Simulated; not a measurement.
# Two sublattices by hand: the ordering temperature of MnBiO3

MnBiO3 holds two kinds of magnetic site. Work out the mean-field ordering temperature by hand from the computed couplings, and check the program's value.

Program: an electronic-structure code. Level of theory: PBEsol with U = 4 eV on Mn d; plane-wave spin-polarised DFT, collinear, default PAW files, exchange couplings from one run's states. Results are calculated unless marked as measured.

Experimental background.

“Optical study of the vibrational and dielectric properties of BiMnO3” (2016, arxiv:1602.03656) reports for BiMnO3, monoclinic distorted perovskite, by magnetization, FC and ZFC (single crystal extracted from high-pressure-grown mosaic): ordering temperature (Curie temperature) 100 K.

In doubt: couplings from runs with rigid moments are approximate, which bears on exchange couplings and what follows from them.

**1. Starting point**

Symmetry: C2/c, No. 15, monoclinic system. Conventional cell: a = 9.513 Å, b = 5.594 Å, c = 9.836 Å, α = 90.00°, β = 110.37°, γ = 90.00°. Nearest to Mn lie 6 O at 1.92 to 2.18 Å. Nearest to Mn lie 6 O at 1.92 to 2.21 Å. Nearest to Bi lie 5 O at 2.22 to 2.69 Å. O has 2 Mn at 1.92 to 2.18 Å and 2 Bi at 2.26 to 2.45 Å nearest. Nearest to O lie 2 Mn at 1.96 to 1.98 Å and 2 Bi at 2.22 to 2.69 Å. Nearest to O lie 2 Mn at 1.92 to 2.21 Å and 1 Bi at 2.22 Å. Farther neighbours and most contacts between anions are not listed.

**2. Given**

Contents of input.yaml:

```yaml
crystal:
  lattice:
    - [4.7565, -2.79705, 0.0]
    - [4.7565, 2.79705, 0.0]
    - [-3.4237270753, 0.0, 9.2208995718]
  atoms:
    - { symbol: Mn, position: [0.2144, 0.7856, 0.25], spin: 3.4 }
    - { symbol: Mn, position: [0.7856, 0.2144, 0.75], spin: 3.4 }
    - { symbol: Mn, position: [0.0, 0.5, 0.5], spin: 3.4 }
    - { symbol: Mn, position: [0.5, 0.0, 0.0], spin: 3.4 }
    - { symbol: Bi, position: [0.64497, 0.08343, 0.37326] }
    - { symbol: Bi, position: [0.91657, 0.35503, 0.12674] }
    - { symbol: Bi, position: [0.35503, 0.91657, 0.62674] }
    - { symbol: Bi, position: [0.08343, 0.64497, 0.87326] }
    - { symbol: O, position: [0.9227, 0.2737, 0.581] }
    - { symbol: O, position: [0.7263, 0.0773, 0.919] }
    - { symbol: O, position: [0.0773, 0.7263, 0.419] }
    - { symbol: O, position: [0.2737, 0.9227, 0.081] }
    - { symbol: O, position: [0.1, 0.188, 0.332] }
    - { symbol: O, position: [0.812, 0.9, 0.168] }
    - { symbol: O, position: [0.9, 0.812, 0.668] }
    - { symbol: O, position: [0.188, 0.1, 0.832] }
    - { symbol: O, position: [0.5799, 0.7151, 0.369] }
    - { symbol: O, position: [0.2849, 0.4201, 0.131] }
    - { symbol: O, position: [0.4201, 0.2849, 0.631] }
    - { symbol: O, position: [0.7151, 0.5799, 0.869] }
magnetization:
  spin_polarized: true
kpoints:
  mp_grid: { grid: [8, 8, 4] }
  band_path:
    path:
      - [0.0, 0.0, 0.0]
      - [0.5, 0.0, 0.0]
      - [0.5, 0.5, 0.0]
      - [0.0, 0.0, 0.0]
      - [0.0, 0.0, 0.5]
      - [0.5, 0.5, 0.5]
      - [0.0, 0.5, 0.0]
    npoints: 11
hamiltonian:
  xc: pbesol
  hubbard:
    sites: [{ species: Mn, l: d, u_eff: 4.0, starting_ns: occupation_matrices }]
scf:
  occupations: { method: fermi_dirac, width: 0.02 }
  lower_state_search: "off"
output:
  write_bands: true
  eigenstates:
    nscf_kmesh: { grid: [8, 8, 4] }
    top_band: c144
    exchange_couplings: { magnetic: [{ species: Mn }] }
checkpoint:
  read: ground.run
```

Launch:

```bash
$ dft run input.yaml --threads 32 --pin off --max-ram 143360MiB --backend cuda --events-out ev --progress --plain --runs-dir out
```

Numbers of over 12 decimals in the logs are rounded to 6 here.

Log:

```text
Warning: checkpoint.read: this deck types DFT+U occupations (hamiltonian.hubbard.sites[].starting_ns) that are not shown to be those of the saved run. The run lays them and its moments on the saved charge alone, without the saved matrices and orbitals. Where it can, it adopts starting moments for atoms that the deck gives none. It can end on another state than the saved one. A deck that types no starting_ns takes the saved state as far as its other differences allow
[...]
k-point 77 ↓: bands = ["-65.4144", "-65.4144", "-65.3835", "-65.3835", "-34.6761", "-34.6761", "-34.5578", "-34.5578", "-34.5524", "-34.5524", "-34.4497", "-34.4497", "-33.8882", "-33.8882", "-33.8260", "-33.8260", "-10.9745", "-10.9745", "-10.9373", "-10.9373", "-10.9240", "-10.9240", "-10.9122", "-10.9122", "-10.8647", "-10.8647", "-10.8320", "-10.8320", "-10.8215", "-10.8215", "-10.8033", "-10.8033", "-10.7834", [...]
Occupation matrices written to <dir>
[key lines of the parts left out:]
SCF converged after 14 iterations
```

Elapsed: 74 s, on 1 × NVIDIA GB200 with 32 threads of Arm Neoverse V2, shared host; peak memory 8.6 GiB; 14 min of CPU time.

This run about the ferromagnetic state, at constrained moments, gave the couplings below, with E = −Σ J_ij e_i·e_j over ordered pairs of unit vectors. The magnetic atoms fall into two kinds: Mn(A) (Mn1 and Mn2) and Mn(B) (Mn3 and Mn4). For one atom of each kind the table lists the shells whose term z × |J| reaches 10 % of the larger total from either end (a cut chosen so that the result stays within 4 % of the full sum); s is +1 for parallel and −1 for opposed moments in this state.

| from | to | distance (Å) | z | s | J (meV) | z s J (meV) |
| --- | --- | --- | --- | --- | --- | --- |
| Mn(A) | Mn(B) | 3.79 | 2 | +1 | 5.2 | 10.4 |
| Mn(A) | Mn(B) | 3.98 | 2 | +1 | 11.1 | 22.2 |
| Mn(A) | Mn(B) | 4.08 | 2 | +1 | 10.6 | 21.2 |
| Mn(B) | Mn(A) | 3.79 | 2 | +1 | 5.2 | 10.4 |
| Mn(B) | Mn(A) | 3.98 | 2 | +1 | 11.1 | 22.2 |
| Mn(B) | Mn(A) | 4.08 | 2 | +1 | 10.6 | 21.2 |

**3. The molecular fields**

Let m_A and m_B be the thermal means along each atom's own direction. Each pair counts twice, so an atom of kind a feels h_a = 2 Σ_b M_ab m_b, with M_ab the sum of z s J from a to the atoms of kind b. For classical unit spins m_a ≈ h_a/(3 k_BT) near the transition, so order sets in where k_BT = (2/3) λ, with λ the largest eigenvalue of M.

| M (meV) | to Mn(A) | to Mn(B) |
| --- | --- | --- |
| from Mn(A) | 0 | 53.8 |
| from Mn(B) | 53.8 | 0 |

λ = (M_AA + M_BB)/2 + √[((M_AA − M_BB)/2)² + M_AB M_BA] = 0 + √[(0)² + 2894] = 53.8 meV, so T = 2 × 53.8 / (3 × 0.08617) = 416 K. The program, with all shells, gives 431 K.

**4. Results**

```
largest eigenvalue of M               : 53.8 meV
mean-field temperature by hand        : 416 K
mean-field temperature of the program : 431 K
```

In words: The 2 × 2 matrix gives a mean-field temperature of 416 K, 3.4 % from the program's value. The eigenvector has m_B/m_A = 1: just below the transition both kinds order alike. With fluctuations the other estimates are 283 K by Tyablikov. Possible causes of the miss against experiment: the U used is a customary value (see the range over U).

Caveats: The temperatures are classical; the common factor (S+1)/S = 1.5 would raise each of them and widen every miss. In sibling runs with other settings (the Hubbard U, the kind of rotation, the functional and Hund's J; 1 of 7 at rigid moments) the mean-field temperature, where this order stays the lowest by its couplings, runs from 334 to 499 K; it is not, or not firmly, in 1 (U = 0). This exercise is set only for crystals whose listed pairs give the program's mean-field value within 4 %, so that agreement is no test of the method. Temperatures are for classical spins of fixed length. The cell is a database entry; whether it is the phase that this substance takes at low temperature was not checked, so the results belong to this structure alone. The program's own search for lower states was off in the run that this rests on.

Computed beside measured:

```
                quantity  measured  mean field, by hand       Tyablikov
ordering temperature (K)       100       416 (+316.2 %)  283 (+183.2 %)
```

Measured values from arxiv:1602.03656 (2016).

Verdict: For the ordering temperature, of the levels listed nearest comes Tyablikov (+183.2 %) and farthest mean field, by hand (+316.2 %). No cell relaxation is part of this session.

[Logs and program files are shortened in this print: banners, set-up blocks, solver, clock and traceback lines can be left out without a mark of their own.]

[Logs are printed without paths, hosts, clocks, repeated set-up lines and the standing remarks that a program may print on its own settings, such as how far it seeks lower states.]

[Hosts, paths, dates, database ids (printed as entryN), source tags and the programs' standing remarks are cut or masked in the printed files.]

[Where a cell is said to come from a database of computed structures, the database is the Materials Project.]
